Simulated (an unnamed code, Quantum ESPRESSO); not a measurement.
# Quantum ESPRESSO and the unnamed code on the carriers of CaC2

Wanted: the same band-edge quantities of CaC2 from two programs at one cell.

Method: DFT PBEsol, scalar-relativistic, plane waves, PseudoDojo stringent norm-conserving pseudopotentials, in the first sound run; inputs show where later runs differ, in Quantum ESPRESSO 7.5 and the unnamed code.

## (1) The starting structure

It takes space group Immm (No. 71, orthorhombic). Conventional cell: a = 3.731 Å, b = 4.846 Å, c = 5.261 Å, α = 90.00°, β = 90.00°, γ = 90.00°. Ca has 8 C at 2.59 to 2.70 Å nearest. Nearest to C lie 1 C at 1.26 Å and 4 Ca at 2.59 to 2.70 Å. Farther neighbours are not listed.

## (2) Ground state, Quantum ESPRESSO

The self-consistent density of the unstrained cell, on which its band runs build.

The input, scf.in:

```
&CONTROL
  calculation = 'scf'
  prefix      = 'x'
  outdir      = './tmp'
  pseudo_dir  = './pseudo'
  tprnfor     = .true.
  tstress     = .true.
/
&SYSTEM
  ibrav       = 0
  nat         = 3
  ntyp        = 2
  ecutwfc     = 82.0
  occupations = 'fixed'
  nbnd        = 11
/
&ELECTRONS
  conv_thr         = 1.0d-12
  mixing_beta      = 0.7
  electron_maxstep = 100
/
ATOMIC_SPECIES
 Ca     40.0780  Ca.upf
 C      12.0110  C.upf
CELL_PARAMETERS angstrom
    -1.865517651    2.422785114    2.630573866
     1.865517651   -2.422785114    2.630573866
     1.865517651    2.422785114   -2.630573866
ATOMIC_POSITIONS crystal
 Ca     0.000000000   0.000000000   0.000000000
 C      0.370160565   0.500000000   0.870160565
 C      0.629839435   0.500000000   0.129839435
K_POINTS automatic
 8 8 8 0 0 0
```

Run with:

```bash
> OMP_NUM_THREADS=1 mpirun -n 4 pw.x -nk 4 -in scf.in > scf.out
```

Log:

```text
Program PWSCF v.7.5

     This program is part of the open-source Quantum ESPRESSO suite
     for quantum simulation of materials; please cite
         "P. Giannozzi et al., J. Phys.:Condens. Matter 21 395502 (2009);
         "P. Giannozzi et al., J. Phys.:Condens. Matter 29 465901 (2017);
         "P. Giannozzi et al., J. Chem. Phys. 152 154105 (2020);
     in publications or presentations arising from this work. More details at

     Message from routine setup:
     using ibrav=0 with symmetry is DISCOURAGED, use correct ibrav instead

     G-vector sticks info
     --------------------
     sticks:   dense  smooth     PW     G-vecs:    dense   smooth      PW
     Sum        1493    1493    487                32171    32171    6001

     Using Slab Decomposition

     bravais-lattice index     =            0
     lattice parameter (alat)  =       7.6224  a.u.
     unit-cell volume          =     320.9382 (a.u.)^3
     number of atoms/cell      =            3
     number of atomic types    =            2
     number of electrons       =        18.00
     number of Kohn-Sham states=           11
     kinetic-energy cutoff     =      82.0000  Ry
     charge density cutoff     =     328.0000  Ry
     scf convergence threshold =      1.0E-12
     mixing beta               =       0.7000
     number of iterations used =            8  plain     mixing
     Exchange-correlation= PBESOL
                           (   1   4  10   8   0   0   0)

     celldm(1)=   7.622407  celldm(2)=   0.000000  celldm(3)=   0.000000
     celldm(4)=   0.000000  celldm(5)=   0.000000  celldm(6)=   0.000000

     crystal axes: (cart. coord. in units of alat)
               a(1) = (  -0.462494   0.600650   0.652165 )
               a(2) = (   0.462494  -0.600650   0.652165 )
               a(3) = (   0.462494   0.600650  -0.652165 )

     reciprocal axes: (cart. coord. in units 2 pi/alat)
               b(1) = (  0.000000  0.832431  0.766678 )
               b(2) = (  1.081095  0.000000  0.766678 )
               b(3) = (  1.081095  0.832431  0.000000 )

     PseudoPot. # 1 for Ca read from file:
     ./pseudo/Ca.upf
     Pseudo is Norm-conserving + core correction, Zval = 10.0
     Using radial grid of 1746 points,  6 beta functions with:
                l(1) =   0
                l(2) =   0
                l(3) =   1
                l(4) =   1
                l(5) =   2
                l(6) =   2

     PseudoPot. # 2 for C  read from file:
     ./pseudo/C.upf
     Pseudo is Norm-conserving + core correction, Zval =  4.0
     Using radial grid of 1248 points,  4 beta functions with:
                l(1) =   0
                l(2) =   0
                l(3) =   1
                l(4) =   1

     atomic species   valence    mass     pseudopotential
     Ca               10.00    40.07800     Ca( 1.00)
     C                 4.00    12.01100     C ( 1.00)

      8 Sym. Ops., with inversion, found

   Cartesian axes

     site n.     atom                  positions (alat units)
         1        Ca     tau(   1) = (   0.0000000   0.0000000   0.0000000  )
         2        C      tau(   2) = (   0.4624940   0.4446740  -0.0000000  )
         3        C      tau(   3) = (   0.0000000   0.1559762   0.6521646  )

     number of k points=    95
                       cart. coord. in units 2pi/alat
        k(    1) = (   0.0000000   0.0000000   0.0000000), wk =   0.0039062
        k(    2) = (   0.1351369   0.1040539   0.0000000), wk =   0.0156250
        k(    3) = (   0.2702738   0.2081078   0.0000000), wk =   0.0156250
        k(    4) = (   0.4054107   0.3121617   0.0000000), wk =   0.0156250
        k(    5) = (  -0.5405476  -0.4162156   0.0000000), wk =   0.0078125
        k(    6) = (   0.1351369   0.0000000   0.0958347), wk =   0.0156250
        k(    7) = (   0.2702738   0.1040539   0.0958347), wk =   0.0312500
        k(    8) = (   0.4054107   0.2081078   0.0958347), wk =   0.0312500
        k(    9) = (   0.5405476   0.3121617   0.0958347), wk =   0.0312500
        k(   10) = (  -0.4054107  -0.4162156   0.0958347), wk =   0.0312500
        k(   11) = (  -0.2702738  -0.3121617   0.0958347), wk =   0.0312500
        k(   12) = (  -0.1351369  -0.2081078   0.0958347), wk =   0.0312500
        k(   13) = (   0.0000000  -0.1040539   0.0958347), wk =   0.0156250
        k(   14) = (   0.2702738   0.0000000   0.1916694), wk =   0.0156250
        k(   15) = (   0.4054107   0.1040539   0.1916694), wk =   0.0312500
        k(   16) = (   0.5405476   0.2081078   0.1916694), wk =   0.0312500
[...]
k(   88) = (  -0.5405476   0.0000000   0.0000000), wk =   0.0078125
        k(   89) = (  -0.0000000   0.0000000   0.5750082), wk =   0.0078125
        k(   90) = (  -1.0810952  -0.1040539  -0.0958347), wk =   0.0156250
        k(   91) = (  -0.9459583  -0.0000000  -0.0958347), wk =   0.0156250
        k(   92) = (   0.0000000   0.6243235   0.0000000), wk =   0.0078125
        k(   93) = (  -0.9459583  -0.1040539   0.0000000), wk =   0.0156250
        k(   94) = (  -0.8108214  -0.0000000   0.0000000), wk =   0.0078125
        k(   95) = (  -1.0810952  -0.8324313  -0.7666776), wk =   0.0039062

     Dense  grid:    32171 G-vectors     FFT dimensions: (  45,  45,  45)

     Initial potential from superposition of free atoms

     starting charge      17.9952, renormalised to      18.0000
     Starting wfcs are   13 randomized atomic wfcs

     per-process dynamical memory:    40.3 Mb

     Self-consistent Calculation

     iteration #  1     ecut=    82.00 Ry     beta= 0.70
     Davidson diagonalization with overlap
     ethr =  1.00E-02,  avg # of iterations =  3.5

     total energy              =    -101.10387686 Ry
     estimated scf accuracy    <       0.49044555 Ry

     iteration #  2     ecut=    82.00 Ry     beta= 0.70
     Davidson diagonalization with overlap
     ethr =  2.72E-03,  avg # of iterations =  4.5

     total energy              =    -101.24618942 Ry
     estimated scf accuracy    <       0.17951296 Ry

     iteration #  3     ecut=    82.00 Ry     beta= 0.70
     Davidson diagonalization with overlap
     ethr =  9.97E-04,  avg # of iterations =  2.5

     total energy              =    -101.28605332 Ry
     estimated scf accuracy    <       0.00160676 Ry

     iteration #  4     ecut=    82.00 Ry     beta= 0.70
     Davidson diagonalization with overlap
     ethr =  8.93E-06,  avg # of iterations =  9.7

     total energy              =    -101.28907947 Ry
     estimated scf accuracy    <       0.00158326 Ry

     iteration #  5     ecut=    82.00 Ry     beta= 0.70
     Davidson diagonalization with overlap
[...]
k = 0.5405 0.2081 0.1917 (  4025 PWs)   bands (ev):

   -33.6917 -14.9011 -14.8459 -14.8138  -7.3862   1.1363   2.2073   3.1868
     3.9549   8.0755   9.1874

          k = 0.6757 0.3122 0.1917 (  4029 PWs)   bands (ev):

[...]
k =-0.2703-0.4162 0.1917 (  4030 PWs)   bands (ev):

[...]
k =-0.1351-0.3122 0.1917 (  4021 PWs)   bands (ev):

[...]
k = 0.0000-0.2081 0.1917 (  4006 PWs)   bands (ev):

[...]
k = 0.1351-0.1041 0.1917 (  4006 PWs)   bands (ev):

[...]
k = 0.4054 0.0000 0.2875 (  4017 PWs)   bands (ev):

[...]
k = 0.5405 0.1041 0.2875 (  4028 PWs)   bands (ev):

[...]
k = 0.6757 0.2081 0.2875 (  4024 PWs)   bands (ev):

[...]
k = 0.8108 0.3122 0.2875 (  4028 PWs)   bands (ev):

[...]
k =-0.1351-0.4162 0.2875 (  4020 PWs)   bands (ev):

[...]
k =-0.0000-0.3122 0.2875 (  4020 PWs)   bands (ev):

[...]
k = 0.1351-0.2081 0.2875 (  4012 PWs)   bands (ev):

[...]
k = 0.2703-0.1041 0.2875 (  4013 PWs)   bands (ev):

[...]
k =-0.5405-0.0000-0.3833 (  4032 PWs)   bands (ev):

[...]
k =-0.4054 0.1041-0.3833 (  4013 PWs)   bands (ev):

[...]
k =-0.2703 0.2081-0.3833 (  4025 PWs)   bands (ev):

[...]
k =-0.1351 0.3122-0.3833 (  4016 PWs)   bands (ev):

[...]
k =-1.0811-0.4162-0.3833 (  4004 PWs)   bands (ev):

[...]
k =-0.2703-0.3122 0.2875 (  4024 PWs)   bands (ev):

[...]
k = 0.0000-0.1041 0.2875 (  4026 PWs)   bands (ev):

[...]
k =-0.0000-0.2081 0.3833 (  4022 PWs)   bands (ev):

[...]
k = 0.1351-0.1041 0.3833 (  4023 PWs)   bands (ev):

[...]
k =-1.0811-0.3122-0.2875 (  4019 PWs)   bands (ev):

[...]
k =-0.9460-0.2081-0.2875 (  4018 PWs)   bands (ev):

[...]
k =-0.8108-0.1041-0.2875 (  4022 PWs)   bands (ev):

[...]
k =-0.6757-0.0000-0.2875 (  4029 PWs)   bands (ev):

[...]
k = 0.0000 0.4162-0.1917 (  4015 PWs)   bands (ev):

[...]
k =-0.9460-0.3122-0.1917 (  4024 PWs)   bands (ev):

[...]
k =-0.8108-0.2081-0.1917 (  4029 PWs)   bands (ev):

[...]
k =-0.6757-0.1041-0.1917 (  4027 PWs)   bands (ev):

[...]
k =-0.5405-0.0000-0.1917 (  4029 PWs)   bands (ev):

[...]
k = 0.0000 0.3122-0.0958 (  4007 PWs)   bands (ev):

[...]
k = 0.1351 0.4162-0.0958 (  4021 PWs)   bands (ev):

[...]
k =-0.8108-0.3122-0.0958 (  4039 PWs)   bands (ev):

[...]
k =-0.6757-0.2081-0.0958 (  4030 PWs)   bands (ev):

[...]
k =-0.5405-0.1041-0.0958 (  4021 PWs)   bands (ev):

[...]
k =-0.4054-0.0000-0.0958 (  4025 PWs)   bands (ev):

[...]
k = 0.1351 0.3122 0.0000 (  4016 PWs)   bands (ev):

[...]
k = 0.2703 0.4162 0.0000 (  4021 PWs)   bands (ev):

[...]
k =-0.6757-0.3122 0.0000 (  4025 PWs)   bands (ev):

[...]
k =-0.5405-0.2081 0.0000 (  4022 PWs)   bands (ev):

[...]
k =-0.4054-0.1041 0.0000 (  4037 PWs)   bands (ev):

[...]
k =-0.2703 0.0000 0.0000 (  4030 PWs)   bands (ev):

[...]
k = 0.5405 0.4162 0.3833 (  4032 PWs)   bands (ev):

[...]
k = 0.0000 0.0000 0.3833 (  4034 PWs)   bands (ev):

[...]
k =-0.0000-0.1041 0.4792 (  4019 PWs)   bands (ev):

[...]
k = 0.1351 0.0000 0.4792 (  4023 PWs)   bands (ev):

[...]
k =-1.0811-0.2081-0.1917 (  4030 PWs)   bands (ev):

[...]
k =-0.9460-0.1041-0.1917 (  4028 PWs)   bands (ev):

[...]
k =-0.8108-0.0000-0.1917 (  4025 PWs)   bands (ev):

[...]
k = 0.0000 0.5203-0.0958 (  4035 PWs)   bands (ev):

[...]
k =-0.9460-0.2081-0.0958 (  4043 PWs)   bands (ev):

[...]
k =-0.8108-0.1041-0.0958 (  4030 PWs)   bands (ev):

[...]
k =-0.6757 0.0000-0.0958 (  4031 PWs)   bands (ev):

[...]
k = 0.0000 0.4162 0.0000 (  4027 PWs)   bands (ev):

[...]
k = 0.1351 0.5203 0.0000 (  4034 PWs)   bands (ev):

[...]
k =-0.8108-0.2081 0.0000 (  4043 PWs)   bands (ev):

[...]
k =-0.6757-0.1041 0.0000 (  4041 PWs)   bands (ev):

[...]
k =-0.5405 0.0000 0.0000 (  4024 PWs)   bands (ev):

   -33.6919 -14.8671 -14.8464 -14.8327  -7.4401   1.2050   2.0209   3.1824
     4.2126   8.5927  10.0047

          k =-0.0000 0.0000 0.5750 (  4046 PWs)   bands (ev):

   -33.6962 -14.9136 -14.8947 -14.7208  -7.4478   1.1966   2.0219   3.5275
     3.7187   8.9802   9.2022

          k =-1.0811-0.1041-0.0958 (  4054 PWs)   bands (ev):

   -33.6951 -14.9210 -14.8948 -14.7237  -7.4650   0.9553   2.2962   3.6530
     3.6737   8.9881   9.5605

          k =-0.9460-0.0000-0.0958 (  4046 PWs)   bands (ev):

   -33.6937 -14.9096 -14.8977 -14.7470  -7.4498   1.1026   2.2780   3.3871
     3.6027   9.3214   9.4594

          k = 0.0000 0.6243 0.0000 (  4057 PWs)   bands (ev):

   -33.6961 -14.9054 -14.8985 -14.7201  -7.4782   0.6694   2.4769   3.5836
     4.1087   9.1707  10.1367

          k =-0.9460-0.1041 0.0000 (  4046 PWs)   bands (ev):

   -33.6936 -14.9046 -14.9009 -14.7471  -7.4617   0.9632   2.4189   3.3676
     3.7495   9.2763   9.7622

          k =-0.8108-0.0000 0.0000 (  4032 PWs)   bands (ev):

   -33.6913 -14.8918 -14.8808 -14.8015  -7.4245   1.0523   2.5566   2.7979
     3.8310   9.7887  10.3538

          k =-1.0811-0.8324-0.7667 (  4086 PWs)   bands (ev):

   -33.6940 -14.9146 -14.9089 -14.7271  -7.4787   1.0997   2.3180   3.4460
     3.6737   8.9153   9.4368

     highest occupied, lowest unoccupied level (ev):     4.5858    6.7279

!    total energy              =    -101.28932228 Ry
     estimated scf accuracy    <          1.5E-13 Ry

     The total energy is the sum of the following terms:
     one-electron contribution =     -30.34494090 Ry
     hartree contribution      =      21.15153647 Ry
     xc contribution           =     -22.85265075 Ry
     ewald contribution        =     -69.24326710 Ry

     convergence has been achieved in  12 iterations

     Forces acting on atoms (cartesian axes, Ry/au):

     atom    1 type  1   force =     0.00000000    0.00000000    0.00000000
     atom    2 type  2   force =     0.00000000    0.00001714    0.00000000
     atom    3 type  2   force =    -0.00000000   -0.00001714   -0.00000000

     Total force =     0.000024     Total SCF correction =     0.000000

     Computing stress (Cartesian axis) and pressure

          total   stress  (Ry/bohr**3)                   (kbar)     P=       -0.23
  -0.00000149  -0.00000000  -0.00000000           -0.22       -0.00       -0.00
  -0.00000000  -0.00000161  -0.00000000           -0.00       -0.24       -0.00
  -0.00000000  -0.00000000  -0.00000155           -0.00       -0.00       -0.23

     Writing all to output data dir ./tmp/x.save/ :
     XML data file, charge density, pseudopotentials, collected wavefunctions

   JOB DONE.
```

The job ended after 32 s (4 MPI ranks of Arm Neoverse V1, shared host; peak memory 0.09 GiB).

Numbers from this step:

| Quantity | Value |
| --- | --- |
| free energy | -1378.1114 eV |
| energy per atom | -459.3705 eV |
| volume per atom | 15.85 Å³ |
| pressure | -0.02300 GPa |
| gap on the ground-state mesh | 2.142 eV |

At this level the gap is 2.14 eV on the k-mesh of the self-consistent run, which can miss the band edges.

(Continued in part 2 of 4.)

[Launcher and loader lines and one remark on files are left out of these logs.]

[Logs are printed without paths, hosts, clocks, repeated set-up lines and the standing remarks that a program may print on its own settings, such as how far it seeks lower states.]

[Hosts, paths, dates, database ids (printed as entryN), source tags and the programs' standing remarks are cut or masked in the printed files.]
